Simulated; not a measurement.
## NbC (Niobocarbide, Fm-3m): energy less the reference against strain, fitted and tested on a withheld row

System: NbC (Niobocarbide, Fm-3m), 1 C and 1 Nb in the cell. From the study “NbC (Niobocarbide, Fm-3m) under biaxial strain in the (001) plane”.

Method: DFT PBEsol, scalar-relativistic, plane waves, PAW; PAW set soft_1. Settings shared by all rows: cutoff 420 eV, 16×16×16 k-mesh. The runs are without spin polarisation, although the cell has an odd electron count. The PAW files were made for PBE; the program adapts parts of them to the functional of the run, but their partial waves stay those of PBE, an approximation that was not tested in this session. Only the zone centre was solved, so an instability at another wavevector cannot show here.

Stress is positive in compression; energies are extrapolated to zero smearing, and E0 is that at rest; the edges not held and the atoms are relaxed in each cell; all runs use 16×16×16 k points and Methfessel-Paxton smearing of 0.2 eV.

The table, with one value held back:

```
strain (%)  energy less the reference (meV/atom)
        -4                                 101.9
        -3                                  55.4
        -2                                  23.8
        -1                                   5.7
         0                                   0.0
         1                                     ?
         2                                  20.4
         3                                  44.3
         4                                  75.8
```

Q: What energy less the reference should the row at strain = 1 % hold? Fit a suitable law to the other rows.

**Law.** Counted from rest, the energy starts with the square of the strain, and a cubic term holds the first anharmonic part. In symbols, E = c2 x² + c3 x³, x in %, with energy less the reference in meV/atom.

**Fit.** Least squares on 7 rows gives c2 = 5.5485 and c3 = -0.20426.

```
strain (%)  computed     fit  computed − fit
        -4     101.9  101.85            0.05
        -3      55.4   55.45           -0.05
        -2      23.8   23.83           -0.03
        -1       5.7    5.75           -0.05
         2      20.4   20.56           -0.16
         3      44.3   44.42           -0.12
         4      75.8   75.70            0.10
```

The cubic term is negative, so stretching costs less than compression of the same size.

**Prediction.** At strain = 1 % the law predicts 5.34 meV/atom. The computed value is 5.3 meV/atom, within one unit of its last digit of the prediction. The row lies between fitted rows, so this is an interpolation. The miss is of the size of the rounding of the printed values.

Measured cost of this study's runs, whether or not they are used above (PBEsol, NbC, 2 atoms, k-mesh 16×16×16, cutoff 420 eV), all on 4 threads of Arm Neoverse V2, shared host:

| run | runs | wall time |
| --- | --- | --- |
| cell relaxation | 10 | 2.4 to 9.1 s each |
| DFPT phonons | 9 | 7.5 to 19 s each |

[Logs are printed without paths, hosts, clocks, repeated set-up lines and the standing remarks that a program may print on its own settings, such as how far it seeks lower states.]

[Hosts, paths, dates, database ids (printed as entryN), source tags and the programs' standing remarks are cut or masked in the printed files.]
